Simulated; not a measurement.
# Mg_Ca in CaO (Fm-3m), charge 0

Wanted: the geometry of Mg_Ca at charge 0 in CaO (Fm-3m), and the states that it brings. We take a cell of 64 host atoms with 1 Ca taken out and 1 Mg put in.

Main program and level: unnamed code; plane-wave PAW DFT, PBE; relaxation and single points of a defect supercell.

### Step 1. Set-up

The cell holds 64 atoms: 31 Ca, 32 O and 1 Mg. Cell: a = 9.660 Å, b = 9.660 Å, c = 9.660 Å, α = 90.0°, β = 90.0°, γ = 90.0°. It derives from CaO (space group Fm-3m). Nearest the centre at fractional (0.500, 0.500, 0.500): Mg57 at 0.00 Å, O31 at 2.42 Å, O61 at 2.42 Å, O53 at 2.42 Å, O63 at 2.42 Å, O62 at 2.42 Å, O46 at 2.42 Å, Ca12 at 3.42 Å.

As a file:

```xyz
64
Lattice="9.6604 0.0000 0.0000 0.0000 9.6604 0.0000 0.0000 0.0000 9.6604" Properties=species:S:1:pos:R:3 pbc="T T T"
Ca    0.0000    0.0000    0.0000
Ca    0.0000    2.4151    2.4151
Ca    2.4151    0.0000    2.4151
Ca    2.4151    2.4151    0.0000
O     0.0000    0.0000    2.4151
O     0.0000    2.4151    0.0000
O     2.4151    0.0000    0.0000
O     2.4151    2.4151    2.4151
Ca    0.0000    0.0000    4.8302
Ca    0.0000    2.4151    7.2453
Ca    2.4151    0.0000    7.2453
Ca    2.4151    2.4151    4.8302
O     0.0000    0.0000    7.2453
O     0.0000    2.4151    4.8302
O     2.4151    0.0000    4.8302
O     2.4151    2.4151    7.2453
Ca    0.0000    4.8302    0.0000
Ca    0.0000    7.2453    2.4151
Ca    2.4151    4.8302    2.4151
Ca    2.4151    7.2453    0.0000
O     0.0000    4.8302    2.4151
O     0.0000    7.2453    0.0000
O     2.4151    4.8302    0.0000
O     2.4151    7.2453    2.4151
Ca    0.0000    4.8302    4.8302
Ca    0.0000    7.2453    7.2453
Ca    2.4151    4.8302    7.2453
Ca    2.4151    7.2453    4.8302
O     0.0000    4.8302    7.2453
O     0.0000    7.2453    4.8302
O     2.4151    4.8302    4.8302
O     2.4151    7.2453    7.2453
Ca    4.8302    0.0000    0.0000
Ca    4.8302    2.4151    2.4151
Ca    7.2453    0.0000    2.4151
Ca    7.2453    2.4151    0.0000
O     4.8302    0.0000    2.4151
O     4.8302    2.4151    0.0000
O     7.2453    0.0000    0.0000
O     7.2453    2.4151    2.4151
Ca    4.8302    0.0000    4.8302
Ca    4.8302    2.4151    7.2453
Ca    7.2453    0.0000    7.2453
Ca    7.2453    2.4151    4.8302
O     4.8302    0.0000    7.2453
O     4.8302    2.4151    4.8302
O     7.2453    0.0000    4.8302
O     7.2453    2.4151    7.2453
Ca    4.8302    4.8302    0.0000
Ca    4.8302    7.2453    2.4151
Ca    7.2453    4.8302    2.4151
Ca    7.2453    7.2453    0.0000
O     4.8302    4.8302    2.4151
O     4.8302    7.2453    0.0000
O     7.2453    4.8302    0.0000
O     7.2453    7.2453    2.4151
Mg    4.8302    4.8302    4.8302
Ca    4.8302    7.2453    7.2453
Ca    7.2453    4.8302    7.2453
Ca    7.2453    7.2453    4.8302
O     4.8302    4.8302    7.2453
O     4.8302    7.2453    4.8302
O     7.2453    4.8302    4.8302
O     7.2453    7.2453    7.2453
```

The host's dielectric constants go in as inputs: 3.79 for the electrons alone, 16.74 with the ions, from a response run on this crystal (DFPT, PBE) at that run's own cell.

The cell's shortest repeat is 9.7 Å.

### Step 2. Relaxation, PBE

Random displacements of about 0.03 Å break the site symmetry at the start, so that the relaxation can reach a distorted minimum if there is one. Forces are taken at the zone centre alone.

File q0.relax_smeared/input.yaml:

```yaml
crystal:
  lattice:
    - [4.83021057, 0.0, 0.0]
    - [0.0, 4.83021057, 0.0]
    - [0.0, 0.0, 4.83021057]
  atoms:
    - { symbol: Ca, position: [0.0, 0.0, 0.0] }
    - { symbol: Ca, position: [0.0, 0.5, 0.5] }
    - { symbol: Ca, position: [0.5, 0.0, 0.5] }
    - { symbol: Ca, position: [0.5, 0.5, 0.0] }
    - { symbol: O, position: [0.0, 0.0, 0.5] }
    - { symbol: O, position: [0.0, 0.5, 0.0] }
    - { symbol: O, position: [0.5, 0.0, 0.0] }
    - { symbol: O, position: [0.5, 0.5, 0.5] }
  supercell: [2, 2, 2]
  defects: [{ substitution: { at: 56, symbol: Mg } }]
basis:
  ecutwfc: 420
  xc_grid: 2
hamiltonian:
  xc: pbe
  pseudopotentials: { kind: paw, paw: { folder: soft_1 } }
kpoints:
  mp_grid: { grid: [1, 1, 1] }
scf:
  occupations: { method: fermi_dirac, width: 0.01 }
  max_iter: 80
output:
  forces: true
  charged_corrections: { epsilon: 3.79, static_epsilon: 16.74 }
relax:
  f_tol: 0.008
  max_steps: 80
  random_displacement: { amplitude: 0.03, seed: 5 }
checkpoint:
  write: "../q0.relax_smeared.run"
  compress: false
  write_wavefunctions: true
  write_every: 100000
```

Launch:

```
$ dft run input.yaml --threads 4 --pin off --max-ram 7536MiB --backend cpu --events-out ev --progress --plain --runs-dir out
```

Numbers of over 12 decimals in the logs are rounded to 6 here.

Output:

```text
[... repeated set-up lines and file paths are left out, and long positions are rounded to six places ...]
Engine: dft, aarch64-unknown-linux-gnu
Pseudopotentials: kind: paw
Pseudopotential: Ca, paw, valence charge 10, recommended cutoff 420 eV (normal), soft_1/Ca.paw
Pseudopotential: O, paw, valence charge 6, recommended cutoff 420 eV (normal), soft_1/O.paw
Pseudopotential: Mg, paw, valence charge 10, recommended cutoff 420 eV (normal), soft_1/Mg.paw
Functional definition: PBE
  parameter kappa = 0.804
  parameter beta = 0.066725
  exchange = pbe_x(kappa = kappa, mu = beta*pi^2/3)
  correlation = pbe_c(beta = beta)
Crystal: 64 atoms, lattice volume = 901.547 Å³
Basis set: ecut = 420 eV, 17557 PW (Γ), exchange–correlation on 144×144×144 points (8 copies of the dense FFT grid, shifted against one another)
Bands: 320, of which v1, the nominal top of the filled ones, is band 256 counted from 1 (255 counted from 0)
Symmetry: 1 space group operations
k-points: 1
Non-local potential: Ca, projectors of the file, l = 0: 3, l = 1: 2, l = 2: 2
Non-local potential: O, projectors of the file, l = 0: 2, l = 1: 2, l = 2: 1
Non-local potential: Mg, projectors of the file, l = 0: 3, l = 1: 2, l = 2: 1
PAW form: soft (Blöchl's): semilocal exchange-correlation on the pseudo side does not see the compensation charge
PAW one-centre angular grid: Ca, 110 points (default); XC on 64 Gauss nodes
PAW one-centre angular grid: O, 110 points (default); XC on 64 Gauss nodes
PAW one-centre angular grid: Mg, 110 points (default); XC on 64 Gauss nodes
Initial density: superposition of atomic densities (chi_scale 0.1, normalization cell, long waves kept (reshape's long-wave potential 0.10 eV rms))
Initial wavefunctions: pseudopotential atomic-orbital guess
Functional: x = pbe(κ = 0.804, μ = 0.219515), c = pbe(β = 0.066725)
SCF iter   1: F=—  HF=-76529.334083 eV  |F-HF|=—  |Δ(HF+E_count)|=         —  Δρ=9.82e-2  dr2=8.37e1  ethr=3.10e-3  ⟨swp⟩=10.0  Hψ=1799  notcnv=0  defer=18
preconditioner: auto → Resta (q_TF=auto, 2.483 Å⁻¹)  ε∞=3.5  [insulator: Δε(μ)=1.788 eV  Ē_g=16.565 eV  σ=0.010 eV  W_gap=1.00  n_scr=250 (ndim 8)  ℏωp=26.0 eV  f_vac=0.000  D(μ)=0.00/eV (n_scr^D=0)  ε∞_Penn≈3.5]
SCF iter   2: F=—  HF=-76512.228627 eV  |F-HF|=—  |Δ(HF+E_count)|=    1.71e1  Δρ=4.46e-2  dr2=1.83e1  ethr=3.10e-3  ⟨swp⟩=3.0  Hψ=707  notcnv=0  defer=60
SCF iter   3: F=—  HF=-76509.749542 eV  |F-HF|=—  |Δ(HF+E_count)|=    2.48e0  Δρ=1.81e-2  dr2=3.47e0  ethr=3.10e-3  ⟨swp⟩=2.0  Hψ=468  notcnv=0  defer=60
SCF iter   4: F=—  HF=-76510.028675 eV  |F-HF|=—  |Δ(HF+E_count)|=   2.79e-1  Δρ=4.99e-3  dr2=2.25e-1  ethr=6.78e-4  ⟨swp⟩=4.0  Hψ=518  notcnv=0  defer=60
SCF iter   5: F=—  HF=-76510.166984 eV  |F-HF|=—  |Δ(HF+E_count)|=   1.38e-1  Δρ=1.55e-3  dr2=1.92e-2  ethr=4.39e-5  ⟨swp⟩=5.0  Hψ=626  notcnv=0  defer=60
SCF iter   6: F=—  HF=-76510.170733 eV  |F-HF|=—  |Δ(HF+E_count)|=   3.75e-3  Δρ=8.28e-4  dr2=4.90e-3  ethr=3.75e-6  ⟨swp⟩=4.0  Hψ=394  notcnv=0  defer=60
SCF iter   7: F=—  HF=-76510.171780 eV  |F-HF|=—  |Δ(HF+E_count)|=   1.05e-3  Δρ=1.63e-4  dr2=1.57e-4  ethr=9.57e-7  ⟨swp⟩=2.0  Hψ=392  notcnv=0  defer=60
SCF iter   8: F=—  HF=-76510.173571 eV  |F-HF|=—  |Δ(HF+E_count)|=   1.79e-3  Δρ=5.46e-5  dr2=1.85e-5  ethr=3.07e-8  ⟨swp⟩=2.0  Hψ=576  notcnv=0  defer=60
SCF iter   9: F=—  HF=-76510.173587 eV  |F-HF|=—  |Δ(HF+E_count)|=   1.58e-5  Δρ=2.83e-5  dr2=5.39e-6  ethr=3.61e-9  ⟨swp⟩=3.0  Hψ=389  notcnv=0  defer=60
SCF iter  10: F=-76510.173587 eV  HF=-76510.173587 eV  |F-HF|=3.43e-7  |Δ(HF+E_count)|=   2.29e-7  Δρ=5.95e-6  dr2=1.60e-7  ethr=3.13e-10  ⟨swp⟩=4.0  Hψ=873  notcnv=0
SCF 1 converged in 10 iterations: F = -76510.173587 eV  dr2 = 1.60e-7
  greatest PAW one-centre occupation: 1.000 electrons in one spin orbital (limit 2), on the Mg atom at site 56 (counted from 0), in its partial waves of l = 0
relax step   1: F+E_penalty+E_count = -76510.17358750 eV  Δ(F+E_penalty+E_count) = +0.000e0 eV  max|allowed force component| = 6.397e-1 eV/Å  Δτ_max = 0.0000 Å  (10 SCF iters, dr2 threshold 1.60e-6 eV, accepted)
[... the SCF cycles and remarks between the steps are left out from here to the last step ...]
relax step   2: F+E_penalty+E_count = -76510.15861104 eV  Δ(F+E_penalty+E_count) = +1.498e-2 eV  max|allowed force component| = 5.161e-1 eV/Å  Δτ_max = 0.1075 Å  (7 SCF iters, dr2 threshold 2.56e-5 eV, rejected (line search))
relax step   3: F+E_penalty+E_count = -76510.43921040 eV  Δ(F+E_penalty+E_count) = -2.656e-1 eV  max|allowed force component| = 2.983e-1 eV/Å  Δτ_max = 0.0524 Å  (8 SCF iters, dr2 threshold 1.00e-7 eV, accepted)
relax step   4: F+E_penalty+E_count = -76510.52633086 eV  Δ(F+E_penalty+E_count) = -8.712e-2 eV  max|allowed force component| = 1.557e-2 eV/Å  Δτ_max = 0.0638 Å  (7 SCF iters, dr2 threshold 5.56e-6 eV, accepted)
SCF iter   1: F=—  HF=-76510.525515 eV  |F-HF|=—  |Δ(HF+E_count)|=         —  Δρ=3.06e-4  dr2=7.35e-4  ethr=1.30e-6  ⟨swp⟩=5.0  Hψ=855  notcnv=0  defer=60
SCF iter   2: F=—  HF=-76510.525400 eV  |F-HF|=—  |Δ(HF+E_count)|=   1.14e-4  Δρ=1.60e-4  dr2=1.87e-4  ethr=1.44e-7  ⟨swp⟩=2.0  Hψ=592  notcnv=0  defer=60
SCF iter   3: F=—  HF=-76510.525441 eV  |F-HF|=—  |Δ(HF+E_count)|=   4.11e-5  Δρ=7.88e-5  dr2=4.81e-5  ethr=3.65e-8  ⟨swp⟩=2.0  Hψ=515  notcnv=0  defer=60
SCF iter   4: F=—  HF=-76510.526691 eV  |F-HF|=—  |Δ(HF+E_count)|=   1.25e-3  Δρ=2.70e-5  dr2=3.89e-6  ethr=9.39e-9  ⟨swp⟩=2.0  Hψ=516  notcnv=0  defer=60
SCF iter   5: F=—  HF=-76510.526693 eV  |F-HF|=—  |Δ(HF+E_count)|=   1.26e-6  Δρ=1.24e-5  dr2=9.53e-7  ethr=7.59e-10  ⟨swp⟩=2.0  Hψ=515  notcnv=0  defer=60
SCF iter   6: F=—  HF=-76510.526693 eV  |F-HF|=—  |Δ(HF+E_count)|=   1.57e-7  Δρ=4.67e-6  dr2=8.46e-8  ethr=1.86e-10  ⟨swp⟩=2.0  Hψ=387  notcnv=0  defer=60
SCF iter   7: F=-76510.526693 eV  HF=-76510.526693 eV  |F-HF|=7.49e-9  |Δ(HF+E_count)|=   1.23e-7  Δρ=1.00e-6  dr2=5.39e-9  ethr=1.25e-11  ⟨swp⟩=4.0  Hψ=837  notcnv=0
SCF 5 converged in 7 iterations: F = -76510.526693 eV  dr2 = 5.39e-9
relax step   5: F+E_penalty+E_count = -76510.52669297 eV  Δ(F+E_penalty+E_count) = -3.621e-4 eV  max|allowed force component| = 2.077e-3 eV/Å  Δτ_max = 0.0101 Å  (7 SCF iters, accepted)
NSCF: frozen V_eff on 1 k-points
the band table was solved once a step of the walk had ended and its energy, with any forces and stress, was formed, with the checks that follow a solve (1365 applications of the Hamiltonian). They found nothing against the state; [...]
SCF converged after 7 iterations
Free energy (F): -76510.526693 eV
Harris-Foulkes:  -76510.526693 eV  (|F-HF|=7.49e-9)
Internal energy: -76510.526693 eV  (E = F + TS)
E sigma→0 (E₀):  -76510.526693 eV
Fermi energy:    9.308288 eV
--- Per-component energies (eV) ---
  E_band       = -3574.809329
  E_kinetic    = 13412.055466
  E_local      = -29876.001776  (includes V_loc(G=0)·N_el)
  E_nonlocal   = 4662.341137
  E_hartree    = 9922.957714
  E_xc         = -6347.228991
  E_vxc        = -7965.313451  (∫ρ·V_xc dr)
  E_paw        = -32323.930992  (= ΣΔE_a)
  E_vpaw       = -3653.828528  (= ΣTr[D̂ρ^β])
  E_aug_tail   = 0.023975  (compensation charges beyond the density's cutoff)
  E_ewald      = -35960.743226
  E_smearing   = -0.000000  (= −TS)
  E_closure    = -0.000000  (closes the sum)
  Σ components = -76510.526693   (vs F -76510.526693, Δ=0.00e0)
--- Forces (eV/Å), atoms counted from 1 ---
  atom   1  Ca     0.00020728    -0.00006076    -0.00028451
  atom   2  Ca     0.00025935     0.00029518     0.00050279
  [... 9 atoms left out ...]
  atom  12  Ca     0.00062301     0.00067295    -0.00001358
  [... 6 atoms left out ...]
  atom  19  Ca     0.00044656    -0.00014546     0.00055864
  [... 11 atoms left out ...]
  atom  31  O     -0.00165773    -0.00015278     0.00017473
  [... 2 atoms left out ...]
  atom  34  Ca    -0.00009342     0.00041513     0.00074622
  [... 11 atoms left out ...]
  atom  46  O     -0.00018204    -0.00111836    -0.00020145
  [... 6 atoms left out ...]
  atom  53  O     -0.00040567    -0.00009626    -0.00062666
  [... 3 atoms left out ...]
  atom  57  Mg     0.00016617    -0.00009514    -0.00085038
  [... 3 atoms left out ...]
  atom  61  O      0.00003264    -0.00020573     0.00207302
  atom  62  O     -0.00016702     0.00142692     0.00018893
  atom  63  O      0.00132675    -0.00008356     0.00006016
  [... 1 atom left out ...]
  max |Σ_I F_I| component: 2.32e-4 eV/Å
--- Band table (eV) ---
  k-point 0: bands = ["-66.0391", "-32.7930", "-32.7930", "-32.7930", [... 312 left out ...] "15.1109", "15.1582", "15.1583", "15.1583"]
--- Relaxed structure (5 steps of the walk, 4 accepted, 0 SCFs on fresh bases) ---
  F+E_penalty+E_count = -76510.52669297 eV   max|allowed force component| = 2.077e-3 eV/Å
  atoms:
    - { symbol: Ca, position: [0.000108, 2.4985397784613834e-5, -0.000306] }
    - { symbol: Ca, position: [0.000108, 0.250336, 0.249993] }
    [... 9 atoms left out ...]
    - { symbol: Ca, position: [0.252512, 0.252422, 0.499690] }
    [... 6 atoms left out ...]
    - { symbol: Ca, position: [0.252520, 0.500027, 0.252091] }
    [... 11 atoms left out ...]
    - { symbol: O, position: [0.260055, 0.500027, 0.499678] }
    [... 2 atoms left out ...]
    - { symbol: Ca, position: [0.500111, 0.252433, 0.252092] }
    [... 11 atoms left out ...]
    - { symbol: O, position: [0.500116, 0.259921, 0.499687] }
    [... 6 atoms left out ...]
    - { symbol: O, position: [0.500119, 0.500025, 0.259506] }
    [... 3 atoms left out ...]
    - { symbol: Mg, position: [0.500093, 0.500042, 0.499802] }
    [... 3 atoms left out ...]
    - { symbol: O, position: [0.500112, 0.500027, 0.739681] }
    - { symbol: O, position: [0.500117, 0.740098, 0.499683] }
    - { symbol: O, position: [0.740209, 0.500024, 0.499684] }
    [... 1 atom left out ...]
```

It took 33 s on 4 threads of Arm Neoverse V2, shared host; peak memory 1.2 GiB; 2 min of CPU time.

Step by step:

```tsv
step	energy less that of the first step (eV)	largest force component (eV/Å)
1	0.0000	0.6397
2	0.0150	0.5161
3	-0.2656	0.2983
4	-0.3527	0.0156
5	-0.3531	0.0021
```

Relaxation step 2 was tried and not accepted.

The atoms that moved most (Å, from the sites as typed, ahead of the random displacement, the mean shift of all atoms taken out):

```tsv
atom	dx	dy	dz	length
O61	0.000	0.000	-0.097	0.097
O31	0.096	0.000	0.000	0.096
O62	0.000	-0.096	0.000	0.096
O63	-0.096	0.000	0.000	0.096
O46	0.000	0.096	0.000	0.096
O53	0.000	0.000	0.095	0.095
Ca51	-0.023	0.000	0.023	0.033
Ca50	0.000	-0.023	0.023	0.033
```

The largest force component ends at 0.0021 eV/Å, within the tolerance of 0.008 eV/Å. The energy fell by 0.35 eV, counted from the randomly displaced start.

Neighbours of Mg57 at the end:

```tsv
atom	distance (Å)
O61	2.317
O31	2.319
O62	2.319
O63	2.320
O46	2.320
O53	2.321
Ca27	3.382
Ca58	3.382
Ca59	3.382
Ca42	3.382
Ca28	3.382
Ca12	3.383
Ca60	3.383
Ca44	3.383
Ca50	3.383
Ca19	3.383
```

[end of part 1 of 2]

[Logs are printed without paths, hosts, clocks, repeated set-up lines and the standing remarks that a program may print on its own settings, such as how far it seeks lower states.]

[Hosts, paths, dates, database ids (printed as entryN), source tags and the programs' standing remarks are cut or masked in the printed files.]

[A defect's name tells the site on which it was built; relaxed atoms can leave that site.]

[For some hosts the program warned that the k-mesh of the response run may be too coarse for force constants and the static dielectric constant; such warnings are not shown here.]
